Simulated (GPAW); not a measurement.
# Quasiparticle gap of CsBr (Pm-3m) in GPAW

Aim: the G0W0 gap of CsBr (Pm-3m) on LDA, step by step.

Main program and level: GPAW 26.7.0; LDA and many-body steps on it, plane waves.

The database entry behind the starting cell differs from later determinations by our own check (0.1 to 0.3 % short, probably kX units), so it need not match the best structure at ambient conditions.

## Step 1: The starting structure

The structure is cubic, space group Pm-3m (No. 221). The conventional cell has a = 4.286 Å, b = 4.286 Å, c = 4.286 Å, α = 90.00°, β = 90.00°, γ = 90.00°. Cs has 8 Br at 3.71 Å nearest. Nearest to Br lie 8 Cs at 3.71 Å. Farther neighbours and most contacts between anions are not listed.

The cell and positions come from the Crystallography Open Database and are kept as given unless a step says otherwise. Spin-orbit coupling is left out unless a step names it.

## Step 2: Ground state

This step: GPAW 26.7.0; DFT, LDA, plane waves, PAW.

The ground-state density comes first.

File run.py:

```python
import json
import numpy as np
from gpaw.mpi import world
from ase import Atoms
from gpaw import GPAW, PW, FermiDirac

atoms = Atoms(['Cs', 'Br'],
    cell=[[4.2860000000, 0.0000000000, 0.0000000000],
      [0.0000000000, 4.2860000000, 0.0000000000],
      [0.0000000000, 0.0000000000, 4.2860000000]],
    scaled_positions=[[0.0000000000, 0.0000000000, 0.0000000000],
      [0.5000000000, 0.5000000000, 0.5000000000]],
    pbc=(True, True, True))
calc = GPAW(mode=PW(450),
    xc='LDA',
    kpts={'size': (6, 6, 6), 'gamma': True},
    occupations=FermiDirac(0.001),
    nbands=-7,
    convergence={'density': 1e-6, 'bands': -3},
    maxiter=100,
    txt='gs.txt')
atoms.calc = calc
res = {'energy': atoms.get_potential_energy()}
kpts = calc.get_ibz_k_points()
res['kpts'] = kpts
res['eigenvalues'] = [calc.get_eigenvalues(kpt=k) for k in range(len(kpts))]
res['n_electrons'] = calc.get_number_of_electrons()
calc.write('gs.gpw')

if world.rank == 0:
    with open('result.json', 'w') as f:
        json.dump(res, f, default=lambda x: x.tolist())
```

Started as:

```console
mpirun -n 4 gpaw python run.py
```

Numbers of over 12 decimals in the logs are rounded to 6 here.

Log:

```text
__  _  _
 | _ |_)|_||  |
 |__||  | ||/\| - 26.7.0

Input parameters:
  mode=PW(ecut=450.000000),
  convergence={'density': 1e-06, 'bands': -3},
  kpts=MonkhorstPack(size=(6, 6, 6), gamma=True),
  maxiter=100,
  nbands=-7,
  occupations=Occupations(name='fermi-dirac', width=0.001, fixmagmom=False),
  xc=XC(name='LDA')
  [... matrices ...]
Diagonalizing LCAO Hamiltonian
Converting LCAO to pw mode
    .----------.
   /|          |
  / |          |
 *  |          |
 |  |   Br     |
 |  .----------.
 | /          /
 |/          /
 Cs---------*

Atoms  # Å, Bohr magnetons
|   | symbol |        x |        y |        z |    initial magnetic moments |
| 0 |     Cs | 0.000000 | 0.000000 | 0.000000 | ( 0.0000,  0.0000,  0.0000) |
| 1 |     Br | 2.143000 | 2.143000 | 2.143000 | ( 0.0000,  0.0000,  0.0000) |

Unit cell  # Å
| periodic |        x |        y |        z |  lengths |    angles |
|      yes | 4.286000 | 0.000000 | 0.000000 | 4.286000 | 90.000000 |
|      yes | 0.000000 | 4.286000 | 0.000000 | 4.286000 | 90.000000 |
|      yes | 0.000000 | 0.000000 | 4.286000 | 4.286000 | 90.000000 |

Number of symmetries: 48
Symmetry operations  # r_c * U_cc + t_c -> r_c
|    | kind |            matrix            |
|  0 |  E   |  1, 0, 0,  0, 1, 0,  0, 0, 1 |
|  1 |  σ   |  1, 0, 0,  0, 1, 0,  0, 0,-1 |
|  2 |  σ   |  1, 0, 0,  0, 0, 1,  0, 1, 0 |
|  3 |  C4  |  1, 0, 0,  0, 0, 1,  0,-1, 0 |
|  4 |  C4  |  1, 0, 0,  0, 0,-1,  0, 1, 0 |
|  5 |  σ   |  1, 0, 0,  0, 0,-1,  0,-1, 0 |
|  6 |  σ   |  1, 0, 0,  0,-1, 0,  0, 0, 1 |
|  7 |  C2  |  1, 0, 0,  0,-1, 0,  0, 0,-1 |
|  8 |  σ   |  0, 1, 0,  1, 0, 0,  0, 0, 1 |
|  9 |  C2  |  0, 1, 0,  1, 0, 0,  0, 0,-1 |
| 10 |  C3  |  0, 1, 0,  0, 0, 1,  1, 0, 0 |
| 11 |  S6  |  0, 1, 0,  0, 0, 1, -1, 0, 0 |
| 12 |  S6  |  0, 1, 0,  0, 0,-1,  1, 0, 0 |
| 13 |  C3  |  0, 1, 0,  0, 0,-1, -1, 0, 0 |
| 14 |  C4  |  0, 1, 0, -1, 0, 0,  0, 0, 1 |
| 15 |  S4  |  0, 1, 0, -1, 0, 0,  0, 0,-1 |
| 16 |  C3  |  0, 0, 1,  1, 0, 0,  0, 1, 0 |
| 17 |  S6  |  0, 0, 1,  1, 0, 0,  0,-1, 0 |
| 18 |  σ   |  0, 0, 1,  0, 1, 0,  1, 0, 0 |
| 19 |  C4  |  0, 0, 1,  0, 1, 0, -1, 0, 0 |
| 20 |  C2  |  0, 0, 1,  0,-1, 0,  1, 0, 0 |
| 21 |  S4  |  0, 0, 1,  0,-1, 0, -1, 0, 0 |
| 22 |  S6  |  0, 0, 1, -1, 0, 0,  0, 1, 0 |
| 23 |  C3  |  0, 0, 1, -1, 0, 0,  0,-1, 0 |
| 24 |  S6  |  0, 0,-1,  1, 0, 0,  0, 1, 0 |
| 25 |  C3  |  0, 0,-1,  1, 0, 0,  0,-1, 0 |
| 26 |  C4  |  0, 0,-1,  0, 1, 0,  1, 0, 0 |
| 27 |  σ   |  0, 0,-1,  0, 1, 0, -1, 0, 0 |
| 28 |  S4  |  0, 0,-1,  0,-1, 0,  1, 0, 0 |
| 29 |  C2  |  0, 0,-1,  0,-1, 0, -1, 0, 0 |
| 30 |  C3  |  0, 0,-1, -1, 0, 0,  0, 1, 0 |
| 31 |  S6  |  0, 0,-1, -1, 0, 0,  0,-1, 0 |
| 32 |  C4  |  0,-1, 0,  1, 0, 0,  0, 0, 1 |
| 33 |  S4  |  0,-1, 0,  1, 0, 0,  0, 0,-1 |
| 34 |  S6  |  0,-1, 0,  0, 0, 1,  1, 0, 0 |
| 35 |  C3  |  0,-1, 0,  0, 0, 1, -1, 0, 0 |
| 36 |  C3  |  0,-1, 0,  0, 0,-1,  1, 0, 0 |
| 37 |  S6  |  0,-1, 0,  0, 0,-1, -1, 0, 0 |
| 38 |  σ   |  0,-1, 0, -1, 0, 0,  0, 0, 1 |
| 39 |  C2  |  0,-1, 0, -1, 0, 0,  0, 0,-1 |
| 40 |  σ   | -1, 0, 0,  0, 1, 0,  0, 0, 1 |
| 41 |  C2  | -1, 0, 0,  0, 1, 0,  0, 0,-1 |
| 42 |  C2  | -1, 0, 0,  0, 0, 1,  0, 1, 0 |
| 43 |  S4  | -1, 0, 0,  0, 0, 1,  0,-1, 0 |
| 44 |  S4  | -1, 0, 0,  0, 0,-1,  0, 1, 0 |
| 45 |  C2  | -1, 0, 0,  0, 0,-1,  0,-1, 0 |
| 46 |  C2  | -1, 0, 0,  0,-1, 0,  0, 0, 1 |
| 47 |  i   | -1, 0, 0,  0,-1, 0,  0, 0,-1 |

BZ-sampling:
  Number of BZ points: 216
  Number of IBZ points: 20

  Monkhorst-Pack size: [6, 6, 6]
  Monkhorst-Pack shift: [0.083333, 0.083333, 0.083333]

K-points  # in reciprocal-cell coordinates
|     |                                coordinates |     weight |
|   0 | (  0.00000000,   0.00000000,   0.00000000) | 0.00462963 |
|   1 | (  0.16666667,   0.00000000,   0.00000000) | 0.02777778 |
|   2 | (  0.16666667,   0.16666667,   0.00000000) | 0.05555556 |
|   3 | (  0.16666667,   0.16666667,   0.16666667) | 0.03703704 |
|   4 | (  0.33333333,   0.00000000,   0.00000000) | 0.02777778 |
|   5 | (  0.33333333,   0.16666667,   0.00000000) | 0.11111111 |
|   6 | (  0.33333333,   0.16666667,   0.16666667) | 0.11111111 |
|   7 | (  0.33333333,   0.33333333,   0.00000000) | 0.05555556 |
|   8 | (  0.33333333,   0.33333333,   0.16666667) | 0.11111111 |
|   9 | (  0.33333333,   0.33333333,   0.33333333) | 0.03703704 |
| ... |                                            |            |
|  19 | (  0.50000000,   0.50000000,   0.50000000) | 0.00462963 |

Plane wave coefficients: 1743
Cutoff: 450.000000 eV

Spin-components: 1 (collinear spins)
Bands:           15
Projectors:      10
Spin-degeneracy: 2
Datatype:        complex128

  Storage: CPU
  Wave functions: 8_366_400 bytes (2_091_600 per core)
  Projectors: 11_712_960 bytes (2_928_240 per core)
  [... matrices ...]
Parallelization:
  kpt:    4
  domain: 1
  band:   1

Density:
  Valence electrons: 16.0
  Components: 1
  Grid points: [21 21 21]
  Charge: 0.0  # |e|

Potential:
  Grid points: [21 21 21]

species:
  Cs:
    name:    Caesium
    Z:       55.0
    valence: 9
    core:    46
    charge:  0.0  # [|e|]
    compensation charges:
      type: gauss
      rc: 0.33  # [Å]
      lmax: 2
    cutoffs:
      filter: 2.06  # [Å]
      core: 2.51  # [Å]
    projectors
    | kind |    occ | energy [eV] | rcut [Å] |
    |   5s |  2.000 |     -26.872 |    1.164 |
    |   6s |  1.000 |      -2.224 |    1.164 |
    |   5p |  6.000 |     -13.611 |    1.058 |
    |    p |        |      13.601 |    1.058 |
    |    d |        |       0.000 |    1.058 |

    Using partial waves for Cs as LCAO basis

  Br:
    name:    Bromine
    Z:       35.0
    valence: 7
    core:    28
    charge:  0.0  # [|e|]
    compensation charges:
      type: gauss
      rc: 0.35  # [Å]
      lmax: 2
    cutoffs:
      filter: 1.98  # [Å]
      core: 2.38  # [Å]
    projectors
    | kind |    occ | energy [eV] | rcut [Å] |
    |   4s |  2.000 |     -20.306 |    1.111 |
    |   4p |  5.000 |      -8.003 |    1.111 |
    |    s |        |       6.906 |    1.111 |
    |    p |        |      19.208 |    1.111 |
    |    d |        |       0.000 |    1.111 |

    Using partial waves for Br as LCAO basis

Reference energy: -282446.809654  # eV

eigensolver:
  PPCG
  Converge bands: -3
  niter=2

density mixing:
  MSR1-Mixer
  Pratt-step length: 0.05
  Maximum mixing coefficient: 0.75
  Old densities: 10
  SVD Regularization: 0.005
  Good broyden scale: 1.0
  Trust region scale: 1.0
  Backstep threshold: 4.0
  History deletion threshold: 6.0
  Fourier metric: weight=20.0, sigma=0.015

occupation numbers:
  Fermi-Dirac:
    width: 0.0010  # eV

poisson solver:
  ecut: 3600.000000  # eV

xc functional:
  name: None

Initialization done in: 1.542 s

convergence criteria:
- Maximum integral of absolute [dens]ity change: 1e-06 electrons / valence electron
- Maximum [total energy] change in last 3 cyles: 0.0005 eV / valence electron
- Maximum integral of absolute [eigenst]ate change: 4e-08 eV^2 / valence electron
maximum number of iterations: 100

SCF iterations
|iter     |     time |      energy | eigst |  dens |
|iter:   1|  |   -7.065524 | +1.28 |       |
|iter:   2|  |   -7.006203 | +0.31 | -1.27 |
|iter:   3|  |   -6.733485 | -0.42 | -1.30 |
|iter:   4|  |   -6.725905 | -1.08 | -1.78 |
|iter:   5|  |   -6.725090 | -2.18 | -2.24 |
|iter:   6|  |   -6.725091c| -3.78 | -2.84 |
|iter:   7|  |   -6.725093c| -5.22 | -3.53 |
|iter:   8|  |   -6.725093c| -6.32 | -4.22 |
|iter:   9|  |   -6.725093c| -7.57c| -5.31 |
|iter:  10|  |   -6.725093c| -8.42c| -5.76 |
|iter:  11|  |   -6.725093c| -8.96c| -6.72c|

Converged in 11 steps
SCF loop duration: 3.959 s (0.360 s/step)
Energy contributions relative to reference atoms: (reference = -282446.809654)
  [... matrices ...]
Energy contributions:
  Kinetic:           5.027526
  Coulomb:          -4.782901
  Zero:             -0.070307
  External:          0.000000
  Xc:               -6.899411
  Entropy:          -0.000000
  Spinorbit:         0.000000
  ----------------------------
  Free energy:      -6.725093
  Extrapolated:     -6.725093

dipole moment: (-24.135737, -24.135737, -24.135737)  # |e|*Ang

Fermi level: 3.751
Eigenvalues  # (at kpt = [0.000, 0.000, 0.000])
| band index |      eig [eV] | occ [0-2] |
|          0 |       -17.798 |     2.000 |
|          1 |       -10.452 |     2.000 |
|          2 |        -4.348 |     2.000 |
|          3 |        -4.348 |     2.000 |
|          4 |        -4.348 |     2.000 |
|          5 |         1.970 |     2.000 |
|          6 |         1.970 |     2.000 |
|          7 |         1.970 |     2.000 |
|          8 |         6.106 |     0.000 |
|          9 |         6.659 |     0.000 |
|         10 |         6.659 |     0.000 |
|         11 |        11.044 |     0.000 |
|         12 |        11.044 |     0.000 |
|         13 |        11.044 |     0.000 |
|         14 |        13.984 |     0.000 |

Gap: 4.136 eV
Transition (v -> c):
  (s=0, k=0, n=7, [0.00, 0.00, 0.00]) -> (s=0, k=0, n=8, [0.00, 0.00, 0.00])
No difference between direct/indirect transitions
# Writing to gs.gpw (mode='')
  [... matrices ...]
```

Elapsed: 8 s, on 4 MPI ranks of Arm Neoverse N1, shared host; peak memory 0.6 GiB; 32 s of CPU time.

This step gave:

| Item | Value |
| --- | --- |
| total energy | -6.725 eV |
| gap | 4.136 eV |
| k of the valence top | 0, 0, 0 |
| k of the conduction bottom | 0, 0, 0 |
| least direct gap | 4.136 eV |

The gap is direct, at Γ.

## Step 3: Empty states on the mesh, 4×4×4 mesh, 137 bands

The sums over transitions need many empty states on a uniform mesh; this step solves for them.

File run.py:

```python
import json
import numpy as np
from gpaw.mpi import world
from gpaw import GPAW

calc = GPAW('gs.gpw').fixed_density(kpts={'size': (4, 4, 4), 'gamma': True},
    parallel={'domain': 1, 'band': 1},
    txt='nscf.txt')
calc.diagonalize_full_hamiltonian(nbands=137)
calc.write('full.gpw', mode='all')
res = {}
kpts = calc.get_ibz_k_points()
res['kpts'] = kpts
res['eigenvalues'] = [calc.get_eigenvalues(kpt=k) for k in range(len(kpts))]
res['n_electrons'] = calc.get_number_of_electrons()

if world.rank == 0:
    with open('result.json', 'w') as f:
        json.dump(res, f, default=lambda x: x.tolist())
```

Started as:

```console
mpirun -n 4 gpaw python run.py
```

Log:

```text
Diagonalizing LCAO Hamiltonian
Converting LCAO to pw mode
convergence criteria:
- Maximum integral of absolute [eigenst]ate change: 4e-08 eV^2 / valence electron
maximum number of iterations: 100

SCF iterations
|iter     |     time |      energy | eigst |  dens |
|iter:   1|  |             | +1.39 |       |
|iter:   2|  |             | +0.09 |       |
|iter:   3|  |             | -0.38 |       |
[...]
|iter:   7|  |             | -5.18 |       |
|iter:   8|  |             | -6.45 |       |
|iter:   9|  |             | -7.48c|       |
SCF steps: 9
  __  _  _
 | _ |_)|_||  |
 |__||  | ||/\| - 26.7.0

Input parameters:
  mode=PW(ecut=450.000000),
  convergence={'density': 1e-06, 'bands': -3},
  gpts=array([21, 21, 21]),
  kpts=MonkhorstPack(size=(4, 4, 4), gamma=True),
  maxiter=100,
  nbands=15,
  occupations=Occupations(name='fermi-dirac', width=0.001, fixmagmom=False),
  parallel={'domain': 1, 'band': 1},
  xc=XC(name='LDA')
Matrix size: 1743x1743
# Writing to full.gpw (mode='all')
  [... matrices ...]

timing:  # [seconds]
  Total: 24.299  # ━━━━━━━━━━━━━━━━━━━━━━━━━━━━━━━━━━━━━━━━━━━━━━━━━━━━━━━━━━
```

It took 30 s on 4 MPI ranks; peak memory 1.5 GiB; 2 min of CPU time.

This step gave:

```yaml
gap: 4.136 eV
k_of_the_valence_top: 0, 0, 0
k_of_the_conduction_bottom: 0, 0, 0
least_direct_gap: 4.136 eV
k_points_computed: 10
lowest_point_of_the_top_converged_band_above_the_valence_top: 73.6648 eV
```

On this mesh the gap is 4.136 eV.

## Step 4: Screening and self-energy, 4×4×4 mesh, 127 bands, screening to 80 eV

Now the one-shot GW correction: screening in the RPA, then the self-energy of the levels asked for.

This step: G0W0 on LDA, plane waves, PAW.

File run.py:

```python
import json
import numpy as np
from gpaw.mpi import world
from gpaw.response.g0w0 import G0W0

gw = G0W0('full.gpw',
    filename='gw',
    kpts=[0],
    bands=(6, 10),
    ecut=80,
    nbands=127,
    integrate_gamma='WS',
    ppa=True)
gw.calculate()
res = {mode: {k: v for k, v in r.items() if k != 'sigma_eskwn'}
       for mode, r in gw.all_results.items()}

if world.rank == 0:
    with open('result.json', 'w') as f:
        json.dump(res, f, default=lambda x: x.tolist())
```

Started as:

```console
mpirun -n 4 gpaw python run.py
```

Log:

```text
Using integrator: PointIntegrator
FrequencyGridDescriptor(from 0.000+0.000j to 0.000+27.211j eV, 2 points)
Nonperiodic BCs:  [False False False]
Using integrator: PointIntegrator
FrequencyGridDescriptor(from 0.000+0.000j to 0.000+27.211j eV, 2 points)
Nonperiodic BCs:  [False False False]
  ___  _ _ _
 |   || | | |
 | | || | | |
 |__ ||_____|
 |___|

BZ k-points: Symmetries present (total): 48

  [... matrices ...]
64 k-points: 4 x 4 x 4 Monkhorst-Pack grid + [1/8,1/8,1/8]
10 k-points in the irreducible part of the Brillouin zone
       k-points in crystal coordinates                weights
   0:     0.00000000    0.00000000    0.00000000          1/64
   1:     0.25000000    0.00000000    0.00000000          6/64
   2:     0.25000000    0.25000000    0.00000000         12/64
   3:     0.25000000    0.25000000    0.25000000          8/64
   4:     0.50000000    0.00000000    0.00000000          3/64
   5:     0.50000000    0.25000000    0.00000000         12/64
   6:     0.50000000    0.25000000    0.25000000         12/64
   7:     0.50000000    0.50000000    0.00000000          3/64
   8:     0.50000000    0.50000000    0.25000000          6/64
   9:     0.50000000    0.50000000    0.50000000          1/64

Distributing spins, k-points and bands (1 x 1 x 4) over 4 processes
Number of blocks: 1

Quasi particle states:
k-points (IBZ indices): [0]
Band range: (6, 10)
  [... matrices ...]
Computational parameters:
Plane wave cut-off: 80 eV
Number of bands: 127
Coulomb cutoff: None
Broadening: 0.1 eV

fxc modes: GW
Kernel: RPA
Using Godby-Needs plasmon-pole approximation:
  Fitting energy: i*E0, E0 = 1.000 Hartree
Summing all q:

Calculating screened Coulomb potential
No Coulomb truncation
FrequencyGridDescriptor(from 0.000+0.000j to 0.000+27.211j eV, 2 points)
Removing empty qpoint cache files...

Calculating chi0 body with:
    Ground state adapter containing:
    Number of spins: 1
    Number of kpoints: 64
    Number of irreducible kpoints: 10
    Number of completely occupied states: 8
    Number of partially occupied states: 8
    Occupied states memory: 1.130493 M / cpu

    Linear response parametrization:
    q_c: [0.0, 0.0, 0.0]
    Number of frequency points: 2
    Planewave cutoff: 80.0
    Number of bands: 127
    Number of planewaves: 123
    Broadening (eta): 1e-06
    comm.size: 4
    kncomm.size: 4
    blockcomm.size: 1

    Memory estimate of potentially large arrays:
        chi0_wGG: 0.461700 M / cpu
Integrating chi0 body.

Symmetries of q_c:
    Direct symmetries (Uq -> q): 48
    Indirect symmetries (TUq -> q): 0
In total 48 allowed symmetries.

  [... matrices ...]
10 groups of equivalent kpoints. 84.375% reduction.

Integral kind: response function
Integrating chi0 head and wings.

Symmetries of q_c:
    Direct symmetries (Uq -> q): 48
    Indirect symmetries (TUq -> q): 0
In total 48 allowed symmetries.

  [... matrices ...]
10 groups of equivalent kpoints. 84.375% reduction.

Integral kind: response function wings

Calculating chi0 body with:
    Ground state adapter containing:
    Number of spins: 1
    Number of kpoints: 64
    Number of irreducible kpoints: 10
    Number of completely occupied states: 8
    Number of partially occupied states: 8
    Occupied states memory: 1.130493 M / cpu

[... the further q-points ...]

Results:
f:      Occupation numbers
eps:     KS-eigenvalues [eV]
vxc:     KS vxc [eV]
exx:     Exact exchange [eV]
sigma:   Self-energies [eV]
dsigma:  Self-energy derivatives
Z:       Renormalization factors
qp:      QP-energies [eV]

k-point 0 (0): (0.000, 0.000, 0.000)                GW
band       f     eps     vxc     exx   sigma  dsigma       Z      qp
                                                                   GW
   6   1.000   1.970 -15.954 -19.451   2.059  -0.237   0.809   0.807
   7   1.000   1.970 -15.954 -19.451   2.059  -0.237   0.809   0.807
   8   0.000   6.106  -9.861  -5.364  -3.167  -0.164   0.859   7.249
   9   0.000   6.659  -8.452  -4.042  -3.176  -0.166   0.858   7.718
```

Elapsed: 43 s, on 4 MPI ranks; peak memory 1.1 GiB; 2.8 min of CPU time.

Numbers from this step:

- G0W0 gap on the points computed: 6.442 eV
- least direct G0W0 gap on the computed points: 6.442 eV
- Z at the valence top: 0.8086
- Z at the conduction bottom: 0.8591
- starting gap on the mesh: 4.136 eV
- k of the valence top: 0, 0, 0
- k of the conduction bottom: 0, 0, 0

The gap on the mesh goes from 4.14 eV to 6.44 eV, a correction of +2.31 eV.

Limits: finite bands, cutoff and mesh; no spin-orbit coupling. v1 is the top filled band, c1 the lowest empty one. Levels before and after the correction, in eV, zero at the valence-band top of each column:

|  | conduction bottom | valence top |
| --- | --- | --- |
| Kohn-Sham | 4.14 | 0.00 |
| G0W0 | 6.44 | 0.00 |

|  | level | energy (eV) |
| --- | --- | --- |
| Kohn-Sham | Γ v2-v1 | 0.000 |
| Kohn-Sham | Γ c1 | 4.136 |
| Kohn-Sham | Γ c2 | 4.689 |
| G0W0 | Γ v2-v1 | 0.000 |
| G0W0 | Γ c1 | 6.442 |
| G0W0 | Γ c2 | 6.911 |

## Step 5: Where the time went

Times are wall times on 4 MPI ranks of Arm Neoverse N1, shared host, good to a factor of about two.

| step | time | share | memory (GiB) |
| --- | --- | --- | --- |
| ground state | 8 s | 10 % | 0.6 |
| empty states on the mesh | 30 s | 37 % | 1.5 |
| screening and self-energy | 43 s | 53 % | 1.1 |

## Step 6: What came out

```
LDA gap              : 4.14 eV, direct
G0W0 gap on the mesh : 6.44 eV
GW settings          : 4×4×4 mesh, 127 bands, screening to 80 eV, Godby-Needs plasmon pole
known limits         : not at the basis limit; no spin-orbit coupling
```

In words: G0W0 moves the gap on the mesh from 4.14 eV to 6.44 eV (+2.31 eV), with Z of 0.81 and 0.86 at the edges. Only 1 of the mesh's irreducible points was corrected, so a valley elsewhere could overtake. Bands and cutoff are finite, so the gap is not at the basis limit. The miss can reach some tenths of an eV and take either sign; the mesh is an error of its own. These stock PAW sets were not made for GW; the filled d or f shell of Br lies in the frozen core, which bears on start and correction. In the G0W0 run levels were corrected at 1 k point alone, so a gap called «on the mesh» is the least over those, and an edge elsewhere would be missed. The many-body steps are scalar-relativistic: spin-orbit coupling is not in them.

[Paths, hosts, dates, memory and timing lines, banners, echoed tables and standing remarks are left out of the program output.]

[Logs are printed without paths, hosts, clocks, repeated set-up lines and the standing remarks that a program may print on its own settings, such as how far it seeks lower states.]

[Runs of the session that timed out or met a known fault of the program may be left out.]

[Hosts, paths, dates, database ids (printed as entryN), source tags and the programs' standing remarks are cut or masked in the printed files.]
